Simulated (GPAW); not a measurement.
**BaTe: optical spectrum from first principles**

Wanted: where BaTe starts to absorb, how strongly, and its refractive index. The cell comes from an older database entry, whose edges can differ from later determinations, mostly by under a per cent.

Method: DFT, PBE, plane-wave PAW (GPAW data sets), scalar-relativistic, RPA, optical limit, in GPAW 26.7.0.

The database entry behind the starting cell differs from later determinations by our own check (about 2.5 % short), so it need not match the best structure at ambient conditions.

## 1. The structure

It takes space group Fm-3m (No. 225, cubic). The conventional cell has a = 6.820 Å, b = 6.820 Å, c = 6.820 Å, α = 90.00°, β = 90.00°, γ = 90.00°. Nearest to Ba lie 6 Te at 3.41 Å. Nearest to Te lie 6 Ba at 3.41 Å. Farther neighbours and most contacts between anions are not listed.

Coordinates:

```
Ba Te
1.0
     0.00000    3.41000    3.41000
     3.41000    0.00000    3.41000
     3.41000    3.41000    0.00000
Ba Te
1 1
Cartesian
  0.0000 0.0000 0.0000
  3.4100 3.4100 3.4100
```

## 2. Ground state

First the ground state: is it a metal or has it a gap?

This step: DFT, PBE, plane-wave PAW (GPAW data sets), scalar-relativistic, ground state (GPAW 26.7.0).

gs.py

```python
from ase import Atoms
from ase.dft.bandgap import bandgap
from gpaw import GPAW, PW, FermiDirac

atoms = Atoms(['Ba', 'Te'],
              cell=[[0.000000000000, 3.410000000000, 3.410000000000],
                    [3.410000000000, 0.000000000000, 3.410000000000],
                    [3.410000000000, 3.410000000000, 0.000000000000]],
              scaled_positions=[[0.000000000000, 0.000000000000, 0.000000000000],
                                [0.500000000000, 0.500000000000, 0.500000000000]],
              pbc=[True, True, True])
atoms.calc = GPAW(mode=PW(500), xc='PBE', kpts={'size': (6, 6, 6), 'gamma': True},
                  occupations=FermiDirac(0.05), maxiter=150, txt='gs.txt')
print('energy (eV)', atoms.get_potential_energy())
print('Fermi level (eV)', atoms.calc.get_fermi_level())
print('valence electrons', atoms.calc.get_number_of_electrons())
print('gap (eV)', bandgap(atoms.calc, output=None)[0])
print('direct gap (eV)', bandgap(atoms.calc, direct=True, output=None)[0])
atoms.calc.write('gs.gpw')
```

Command:

```bash
$ OMP_NUM_THREADS=1 python gs.py
```

nscf.py

```python
from ase.dft.bandgap import bandgap
from gpaw import GPAW, FermiDirac

calc = GPAW('gs.gpw').fixed_density(kpts={'size': (9, 9, 9), 'gamma': True}, nbands=51, convergence={'bands': 45},
                                    occupations=FermiDirac(0.001), txt='nscf.txt')
print('gap (eV)', bandgap(calc, output=None)[0])
print('direct gap (eV)', bandgap(calc, direct=True, output=None)[0])
print('top band over the Fermi level (eV)', min(calc.get_eigenvalues(kpt=k)[44] for k in range(len(calc.get_ibz_k_points()))) - calc.get_fermi_level())
calc.write('full.gpw', mode='all')
```

df.py

```python
from gpaw.response.df import DielectricFunction

df = DielectricFunction('full.gpw', frequencies={'type': 'nonlinear', 'domega0': 0.03, 'omega2': 8},
                        ecut=50,
                        eta=0.15,
                        nbands=45,
                        txt='df.txt')
for direction in ['x', 'z']:
    df.get_dielectric_function(xc='RPA', direction=direction, filename=f'df_{direction}.csv')
```

**Question.** What will these runs give for the electronic dielectric constant ε∞, mean over x, y and z (RPA); and main peak of Im epsilon, first axis?

At this level (PBE, RPA) BaTe has ε∞ = 5.95 and n = 2.49 at 1550 nm, and Im ε peaks at 5.0 eV. On the mesh the gap is 1.39 eV and the least direct gap 1.76 eV, so on this mesh the band edges lie at different points. Local fields change the static value along x from 7.01 to 5.95 (-15 %).

```
electronic dielectric constant ε∞, mean over x, y and z (by symmetry where fewer were run) (RPA) : 5.95
main peak of Im epsilon, first axis                                                              : 5.05 eV
```

Distinct maxima of Im ε, read by a parabola through the highest points, lie at 4.56 eV (6.8), 5.05 eV (7.3), 6.06 eV (7.2) and 6.73 eV (5.9). Excitons and phonon-assisted transitions are missing; PBE gaps are as a rule too small, which pulls the onset down and ε∞ up. Spin-orbit coupling is left out although heavy atoms are present. The sum runs over mesh points, so small or evenly spaced maxima can still be ripples of the mesh.

Measured cost of the runs behind these results (GPAW, PBE, BaTe, 2 atoms, cutoff 500 eV), all on 1 thread of Arm Neoverse V2, shared host:

| run | k-mesh | local-field cutoff | wall time |
| --- | --- | --- | --- |
| SCF | 6×6×6 | – | 4.9 s |
| states at fixed density | 9×9×9 | – | 68 s |
| dielectric function | 9×9×9 | 50 eV | 8.3 s |

Each time is that of one step. Some steps read the files of earlier runs, which need not all be listed here.

[Machine, clock and banner lines and Python warnings are left out of the logs.]

[Logs are printed without paths, hosts, clocks, repeated set-up lines and the standing remarks that a program may print on its own settings, such as how far it seeks lower states.]

[Hosts, paths, dates, database ids (printed as entryN), source tags and the programs' standing remarks are cut or masked in the printed files.]
